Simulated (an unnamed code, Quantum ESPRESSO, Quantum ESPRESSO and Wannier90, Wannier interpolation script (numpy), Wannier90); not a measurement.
# Berry curvature and Hall response of Fe

Aim: the intrinsic anomalous Hall and Nernst conductivities of Fe, and how far they are converged.

Calculated with Quantum ESPRESSO and Wannier90; PBE, plane waves, spinors with spin–orbit coupling; Wannier interpolation.

**What experiment says.** Anomalous Hall conductivity: 1032 S/cm (counted along the magnetisation); bulk iron, as quoted in X. Wang, D. Vanderbilt, J. R. Yates and I. Souza, arXiv:0708.0858 (2007), Table II.

### 1. Set-up

Symmetry: Im-3m, No. 229, cubic system. The conventional cell has a = 2.840 Å, b = 2.840 Å, c = 2.840 Å, α = 90.00°, β = 90.00°, γ = 90.00°. Nearest to Fe lie 8 Fe at 2.46 Å.

The cell is taken from the Crystallography Open Database. 

### 2. SCF on spinors

Without spin–orbit coupling the anomalous Hall conductivity of a collinear magnet vanishes, so the run uses two-component states. It also sets the energy scale for the windows of the Wannier step. With the coupling on, the direction of the moments lowers the symmetry and decides which components may be finite.

Starting order: parallel moments, majority spin along (0.58, 0.58, 0.58).

Input file scf.in:

```
&control
  calculation = 'scf', prefix = 'w', outdir = './tmp', pseudo_dir = './pseudo'
/
&system
  ibrav = 0, nat = 1, ntyp = 1
  ecutwfc = 77
  occupations = 'smearing', smearing = 'fd', degauss = 0.003675
  nbnd = 29
  noncolin = .true., lspinorb = .true.
  starting_magnetization(1) = 0.262, angle1(1) = 54.7356, angle2(1) = 45.0000
/
&electrons
  conv_thr = 1e-09, mixing_beta = 0.4, mixing_mode = 'plain', electron_maxstep = 100
/
CELL_PARAMETERS angstrom
 -1.42016333 1.42016333 1.42016333
 1.42016333 -1.42016333 1.42016333
 1.42016333 1.42016333 -1.42016333
ATOMIC_SPECIES
 Fe 1.0 Fe.upf
ATOMIC_POSITIONS crystal
 Fe 0.00000000 0.00000000 0.00000000
K_POINTS automatic
 10 10 10 0 0 0
```

Command:

```
$ OMP_NUM_THREADS=1 mpirun -n 4 pw.x -nk 4 -in scf.in > scf.out
```

Log:

```text
[excerpt: banner, timings and solver notes left out]
Program PWSCF v.7.5 starts
     bravais-lattice index     =            0
     lattice parameter (alat)  =       4.6483  a.u.
     unit-cell volume          =      77.3164 (a.u.)^3
     number of atoms/cell      =            1
     number of atomic types    =            1
     number of electrons       =        16.00
     number of Kohn-Sham states=           29
     kinetic-energy cutoff     =      77.0000  Ry
     charge density cutoff     =     308.0000  Ry
     scf convergence threshold =      1.0E-09
     mixing beta               =       0.4000
     number of iterations used =            8  plain     mixing
     Exchange-correlation= PBE
                           (   1   4   3   4   0   0   0)
     Noncollinear calculation with spin-orbit
     celldm(1)=   4.648339  celldm(2)=   0.000000  celldm(3)=   0.000000
     celldm(4)=   0.000000  celldm(5)=   0.000000  celldm(6)=   0.000000
     crystal axes: (cart. coord. in units of alat)
               a(1) = (  -0.577350   0.577350   0.577350 )
               a(2) = (   0.577350  -0.577350   0.577350 )
               a(3) = (   0.577350   0.577350  -0.577350 )
     reciprocal axes: (cart. coord. in units 2 pi/alat)
               b(1) = ( -0.000000  0.866025  0.866025 )
               b(2) = (  0.866025 -0.000000  0.866025 )
               b(3) = (  0.866025  0.866025  0.000000 )
     PseudoPot. # 1 for Fe read from file:
     ./pseudo/Fe.upf
     Pseudo is Norm-conserving + core correction, Zval = 16.0
     Generated using ONCVPSP code by D. R. Hamann
     atomic species   valence    mass     pseudopotential
     Fe               16.00     1.00000     Fe( 1.00)
     12 Sym. Ops., with inversion, found
   Cartesian axes
     site n.     atom                  positions (alat units)
         1        Fe     tau(   1) = (   0.0000000   0.0000000   0.0000000  )
     number of k points=   116  Fermi-Dirac smearing, width (Ry)=  0.0037
     Number of k-points >= 100: set verbosity='high' to print them.
     Dense  grid:     7011 G-vectors     FFT dimensions: (  25,  25,  25)
     Estimated max dynamical RAM per process >      43.06 MB
     Estimated total dynamical RAM >     151.72 MB
     Generating pointlists ...
     new r_m :   0.4125 (alat units)  1.9174 (a.u.) for type    1
     Initial potential from superposition of free atoms
     starting charge      15.9996, renormalised to      16.0000
 ==============================================================================
[... cut ...]
     iteration # 13     ecut=    77.00 Ry     beta= 0.40
     total energy              =    -250.64259175 Ry
     estimated scf accuracy    <          6.6E-09 Ry
     total magnetization       =     1.25     1.25     1.25 Bohr mag/cell
     absolute magnetization    =     2.33 Bohr mag/cell
     iteration # 14     ecut=    77.00 Ry     beta= 0.40
     total energy              =    -250.64259176 Ry
     estimated scf accuracy    <          1.1E-09 Ry
     total magnetization       =     1.25     1.25     1.25 Bohr mag/cell
     absolute magnetization    =     2.33 Bohr mag/cell
     iteration # 15     ecut=    77.00 Ry     beta= 0.40
 ==============================================================================
     atom number    1 relative position :    0.0000   0.0000   0.0000
     charge :    14.393819  (integrated on a sphere of radius 0.412)
     magnetization :          1.294297    1.294297    1.294297
     magnetization/charge:    0.089920    0.089920    0.089920
     polar coord.: r, theta, phi [deg] :     2.241787   54.735610   45.000000
 ==============================================================================
     End of self-consistent calculation
     Number of k-points >= 100: set verbosity='high' to print the bands.
     the Fermi energy is    18.3379 ev
!    total energy              =    -250.64259176 Ry
     estimated scf accuracy    <          1.1E-11 Ry
     smearing contrib. (-TS)   =      -0.00058475 Ry
     internal energy E=F+TS    =    -250.64200700 Ry
     The total energy is F=E-TS. E is the sum of the following terms:
     one-electron contribution =    -102.96546788 Ry
     hartree contribution      =      61.44826218 Ry
     xc contribution           =     -35.55157993 Ry
     ewald contribution        =    -173.57322136 Ry
     total magnetization       =     1.25     1.25     1.25 Bohr mag/cell
     absolute magnetization    =     2.33 Bohr mag/cell
     convergence has been achieved in  15 iterations
     XML data file, charge density, pseudopotentials, collected wavefunctions
     Called by init_run:
     Called by electrons:
     Called by c_bands:
     Called by *egterg:
     Called by h_psi:
                                        0.00s GPU  (    1491 calls)
     General routines
     Parallel routines
=------------------------------------------------------------------------------=
   JOB DONE.
=------------------------------------------------------------------------------=
=------------------------------------------------------------------------------=
   JOB DONE.
=------------------------------------------------------------------------------=
```

Elapsed: 48 s, on 4 MPI ranks of Arm Neoverse N1, shared host.

Numbers from this step:

* Fermi energy: 18.34 eV
* magnetization: 1.25, 1.25, 1.25 μB
* absolute magnetization: 2.33 μB

Spin moment in the sphere by atom:

| atom | x (μB) | y (μB) | z (μB) | size |
| --- | --- | --- | --- | --- |
| Fe1 | 1.29 | 1.29 | 1.29 | 2.24 |

The run ends ferromagnetic, in the typed pattern.

### 3. States along a path

A path that lies mostly off the mesh serves as the test of the interpolation.

Input file bands.in:

```
&control
  calculation = 'bands', prefix = 'w', outdir = './tmp', pseudo_dir = './pseudo', verbosity = 'low'
/
&system
  ibrav = 0, nat = 1, ntyp = 1
  ecutwfc = 77
  occupations = 'smearing', smearing = 'fd', degauss = 0.003675
  nbnd = 29
  noncolin = .true., lspinorb = .true.
  starting_magnetization(1) = 0.262, angle1(1) = 54.7356, angle2(1) = 45.0000
/
&electrons
  conv_thr = 1e-09, mixing_beta = 0.4, mixing_mode = 'plain', electron_maxstep = 100, diago_full_acc = .true.
/
CELL_PARAMETERS angstrom
 -1.42016333 1.42016333 1.42016333
 1.42016333 -1.42016333 1.42016333
 1.42016333 1.42016333 -1.42016333
ATOMIC_SPECIES
 Fe 1.0 Fe.upf
ATOMIC_POSITIONS crystal
 Fe 0.00000000 0.00000000 0.00000000
K_POINTS crystal_b
6
 0.00000000 0.00000000 0.00000000 10
 0.50000000 -0.50000000 0.50000000 10
 0.00000000 -0.00000000 0.50000000 10
 0.00000000 0.00000000 0.00000000 10
 0.25000000 0.25000000 0.25000000 10
 0.50000000 -0.50000000 0.50000000 10
```

Command:

```
$ OMP_NUM_THREADS=1 mpirun -n 4 pw.x -nk 4 -in bands.in > bands.out
```

Log:

```text
[excerpt: banner, timings and solver notes left out]
[banner, memory and clock lines left out]
     bravais-lattice index     =            0
     lattice parameter (alat)  =       4.6483  a.u.
     unit-cell volume          =      77.3164 (a.u.)^3
     number of atoms/cell      =            1
     number of atomic types    =            1
     number of electrons       =        16.00
     number of Kohn-Sham states=           29
     kinetic-energy cutoff     =      77.0000  Ry
     charge density cutoff     =     308.0000  Ry
     Exchange-correlation= PBE
[...]
20.7415  20.7634  27.8338  27.8814  28.1221  28.2021  28.2481  28.4182
    34.3714  34.3750  35.3745  35.3773  39.4396
          k = 0.0000 0.8660 0.0000 (   856 PWs)   bands (ev):
   -69.5078 -67.0150 -36.4852 -36.0437 -35.3111 -33.5166 -33.0738 -32.7239
    13.4885  13.4885  15.4386  15.4386  18.3982  18.4325  18.4680  20.7679
    20.8038  20.8392  28.0430  28.0880  28.2730  28.3448  28.3887  28.4234
    33.8908  33.8908  35.0049  35.0049  38.9659
     XML data file, pseudopotentials, collected wavefunctions
                                        0.00s GPU  (     623 calls)
                                        0.00s GPU  (     623 calls)
```

Elapsed: 12 s, on 4 MPI ranks; 49 s of CPU time.

### 4. States on the Wannier mesh

This interface needs every point of a uniform mesh, without symmetry, and many empty states for the outer window.

Input file nscf.in:

```
&control
  calculation = 'nscf', prefix = 'w', outdir = './tmp', pseudo_dir = './pseudo', verbosity = 'low'
/
&system
  ibrav = 0, nat = 1, ntyp = 1
  ecutwfc = 77
  occupations = 'smearing', smearing = 'fd', degauss = 0.003675
  nbnd = 46
  noncolin = .true., lspinorb = .true.
  starting_magnetization(1) = 0.262, angle1(1) = 54.7356, angle2(1) = 45.0000
  nosym = .true., noinv = .true.
/
&electrons
  conv_thr = 1e-09, mixing_beta = 0.4, mixing_mode = 'plain', electron_maxstep = 100, diago_full_acc = .true.
/
CELL_PARAMETERS angstrom
 -1.42016333 1.42016333 1.42016333
 1.42016333 -1.42016333 1.42016333
 1.42016333 1.42016333 -1.42016333
ATOMIC_SPECIES
 Fe 1.0 Fe.upf
ATOMIC_POSITIONS crystal
 Fe 0.00000000 0.00000000 0.00000000
K_POINTS crystal
343
 0.0000000000 0.0000000000 0.0000000000 0.00291545
 0.0000000000 0.0000000000 0.1428571429 0.00291545
 0.0000000000 0.0000000000 0.2857142857 0.00291545
 ... (the rest of the uniform mesh)
```

Command:

```
$ OMP_NUM_THREADS=1 mpirun -n 4 pw.x -nk 4 -in nscf.in > nscf.out
```

Log:

```text
[excerpt: banner, timings and solver notes left out]
[banner, memory and clock lines left out]
     bravais-lattice index     =            0
     lattice parameter (alat)  =       4.6483  a.u.
     unit-cell volume          =      77.3164 (a.u.)^3
     number of atoms/cell      =            1
     number of atomic types    =            1
     number of electrons       =        16.00
     number of Kohn-Sham states=           46
     kinetic-energy cutoff     =      77.0000  Ry
     charge density cutoff     =     308.0000  Ry
[...]
new r_m :   0.4125 (alat units)  1.9174 (a.u.) for type    1
     The potential is recalculated from file :
     ./tmp/w.save/charge-density
     Starting wfcs are   20 randomized atomic wfcs +   26 random wfcs
     Band Structure Calculation
     End of band structure calculation
     Number of k-points >= 100: set verbosity='high' to print the bands.
     the Fermi energy is    18.3928 ev
     (compare with:    18.3379 eV, computed in scf)
     XML data file, pseudopotentials, collected wavefunctions
                                        0.00s GPU  (    2592 calls)
                                        0.00s GPU  (    2592 calls)
```

The job ended after 1.9 min (4 MPI ranks; 7.5 min of CPU time).

### 5. Overlaps, projections and spin matrices

Overlaps between neighbouring points give spreads and the position operator; the spin matrices serve the spin current.

Input file pw2wan.in:

```
&inputpp
  outdir = './tmp', prefix = 'w', seedname = 'w'
  write_mmn = .true., write_amn = .true., write_spn = .true., spn_formatted = .true., write_uHu = .true.
/
```

Command:

```
$ OMP_NUM_THREADS=1 mpirun -n 4 pw2wannier90.x -in pw2wan.in > pw2wannier90.out
```

Log:

```text
[excerpt: banner, timings and solver notes left out]
[banner, memory and clock lines left out]
     Reading nscf_save data
     ./tmp/w.save/
     IMPORTANT: XC functional enforced from input :
     Exchange-correlation= PBE
                           (   1   4   3   4   0   0   0)
     Any further DFT definition will be discarded
     Please, verify this is what you really want
     Reading collected, re-writing distributed wavefunctions
      Spin CASE ( non-collinear )
  Wannier mode is: standalone
  -----------------
  *** Reading nnkp
  -----------------
[...]
0.000000    0.000000    0.000000  0  1  1    1.000000
    0.000000    0.000000    0.000000  1  1  1    1.000000
[... cut ...]
  MMN calculated
  ------------------
  *** Compute  Spin
  ------------------
  Number of local k points =      343
     341     342     343
  SPIN calculated
  ----------------
  *** Compute Orb
  ----------------
  *** Compute  uHu
  Number of local k points =      343
     341     342     343
  uHu calculated
  *** SHC terms are not computed
  ----------------
  *** Write bands
  ----------------
  *** Plot info is not printed
  *** Parity info is not printed
  ------------
  *** Stop pp
  ------------
     Internal routines:
     Internal routines:
```

Run time: 2.2 min. Hardware: 4 MPI ranks; 8.7 min of CPU time.

### 6. Wannier90

The subspace is chosen for smoothness across the zone with the frozen states kept; with no localisation steps the functions are the projections of the trial orbitals on that subspace.

Input file w.win:

```
num_wann = 18
num_bands = 38
exclude_bands = 1-8
dis_win_max = 70.02
dis_froz_max = 21.34
dis_num_iter = 100
dis_conv_tol = 1e-7
dis_mix_ratio = 0.8
num_iter = 0
conv_tol = 1e-6
conv_window = 4
num_print_cycles = 50
guiding_centres = true
spinors = true
spn_formatted = true
write_u_matrices = true
begin projections
f=0.000000,0.000000,0.000000:s;p;d
end projections
begin unit_cell_cart
ang
 -1.42016333 1.42016333 1.42016333
 1.42016333 -1.42016333 1.42016333
 1.42016333 1.42016333 -1.42016333
end unit_cell_cart
begin atoms_frac
Fe 0.00000000 0.00000000 0.00000000
end atoms_frac
mp_grid = 7 7 7
begin kpoints
 0.0000000000 0.0000000000 0.0000000000
 0.0000000000 0.0000000000 0.1428571429
 0.0000000000 0.0000000000 0.2857142857
 ... (the rest of the uniform mesh)
end kpoints
```

Command:

```
$ OMP_NUM_THREADS=1 mpirun -n 4 wannier90.x w > wannier90.out
```

Log:

```text
[excerpt: banners, tables of k-points and intermediate centres left out]
                                    SYSTEM
                                    ------
                              Lattice Vectors (Ang)
                    a_1    -1.420163   1.420163   1.420163
                    a_2     1.420163  -1.420163   1.420163
                    a_3     1.420163   1.420163  -1.420163
                   Unit Cell Volume:      11.45710  (Ang^3)
                        Reciprocal-Space Vectors (Ang^-1)
                    b_1     0.000000   2.212135   2.212135
                    b_2     2.212135   0.000000   2.212135
                    b_3     2.212135   2.212135   0.000000
 *----------------------------------------------------------------------------*
 |   Site       Fractional Coordinate          Cartesian Coordinate (Ang)     |
 +----------------------------------------------------------------------------+
 | fe   1   0.00000   0.00000   0.00000   |    0.00000   0.00000   0.00000    |
 *----------------------------------------------------------------------------*
                                ------------
                                K-POINT GRID
                                ------------
             Grid size =  7 x  7 x  7      Total points =  343
 *---------------------------------- MAIN ------------------------------------*
 |  Number of Wannier Functions               :                18             |
 |  Number of Objective Wannier Functions     :                18             |
 |  Number of input Bloch states              :                38             |
 |  Output verbosity (1=low, 5=high)          :                 1             |
[... cut ...]
 |  Iter     Omega_I(i-1)      Omega_I(i)      Delta (frac.)    Time   |<-- DIS
 +---------------------------------------------------------------------+<-- DIS
[... further iterations ...]
             <<<      Delta < 1.000E-07  over  3 iterations     >>>
             <<< Disentanglement convergence criteria satisfied >>>
        Final Omega_I     9.91614660 (Ang^2)
 +----------------------------------------------------------------------------+
 Writing checkpoint file w.chk... done
 *------------------------------- WANNIERISE ---------------------------------*
[... further iterations ...]
 | Iter  Delta Spread     RMS Gradient      Spread (Ang^2)  |<-- CONV
 +--------------------------------------------------------------------+<-- CONV
 Initial State
      0     0.181E+02     0.0000000000       18.1007538694  <-- CONV
 Final State
  WF centre and spread    1  (  0.000000, -0.000000,  0.000000 )     1.61272316
  WF centre and spread    2  (  0.000000, -0.000000, -0.000000 )     1.63306059
  WF centre and spread    3  ( -0.000000, -0.000000, -0.000000 )     1.56722842
  WF centre and spread    4  (  0.000000,  0.000000,  0.000000 )     1.58527467
  WF centre and spread    5  ( -0.000000, -0.000000,  0.000000 )     1.56723000
  WF centre and spread    6  ( -0.000000,  0.000000, -0.000000 )     1.58527357
  WF centre and spread    7  (  0.000000,  0.000000,  0.000000 )     1.56723000
  WF centre and spread    8  (  0.000000, -0.000000,  0.000000 )     1.58527357
  WF centre and spread    9  ( -0.000000,  0.000000, -0.000000 )     0.52825195
  WF centre and spread   10  (  0.000000, -0.000000, -0.000000 )     0.56353846
  WF centre and spread   11  (  0.000000,  0.000000,  0.000000 )     0.52762777
  WF centre and spread   12  (  0.000000, -0.000000,  0.000000 )     0.54366526
  WF centre and spread   13  ( -0.000000, -0.000000,  0.000000 )     0.52762777
  WF centre and spread   14  (  0.000000, -0.000000,  0.000000 )     0.54366526
  WF centre and spread   15  ( -0.000000,  0.000000,  0.000000 )     0.52825097
  WF centre and spread   16  ( -0.000000, -0.000000,  0.000000 )     0.56353943
  WF centre and spread   17  (  0.000000,  0.000000,  0.000000 )     0.52762815
  WF centre and spread   18  (  0.000000,  0.000000,  0.000000 )     0.54366488
  Sum of centres and spreads (  0.000000, -0.000000, -0.000000 )    18.10075387
         Spreads (Ang^2)       Omega I      =     9.916146602
        ================       Omega D      =     0.000009799
                               Omega OD     =     8.184597469
    Final Spread (Ang^2)       Omega Total  =    18.100753869
 Writing checkpoint file w.chk... done
 *---------------------------------------------------------------------------*
 |                               PLOTTING                                    |
 *---------------------------------------------------------------------------*
 All done: wannier90 exiting
```

Numbers from this step:

- gauge-invariant spread: 9.916 Å²
- diagonal spread: 9.80e-6 Å²
- off-diagonal spread: 8.185 Å²
- total spread: 18.10 Å²

[end of part 1 of 3]

[Logs and program files are shortened in this print: banners, set-up blocks, solver, clock and traceback lines can be left out without a mark of their own.]

[Logs are printed without paths, hosts, clocks, repeated set-up lines and the standing remarks that a program may print on its own settings, such as how far it seeks lower states.]

[Hosts, paths, dates, database ids (printed as entryN), source tags and the programs' standing remarks are cut or masked in the printed files.]

[Where a cell is said to come from a database of computed structures, the database is the Materials Project.]

[Lattice constants of own cells that a recipe calls measured were typed without a cited source.]
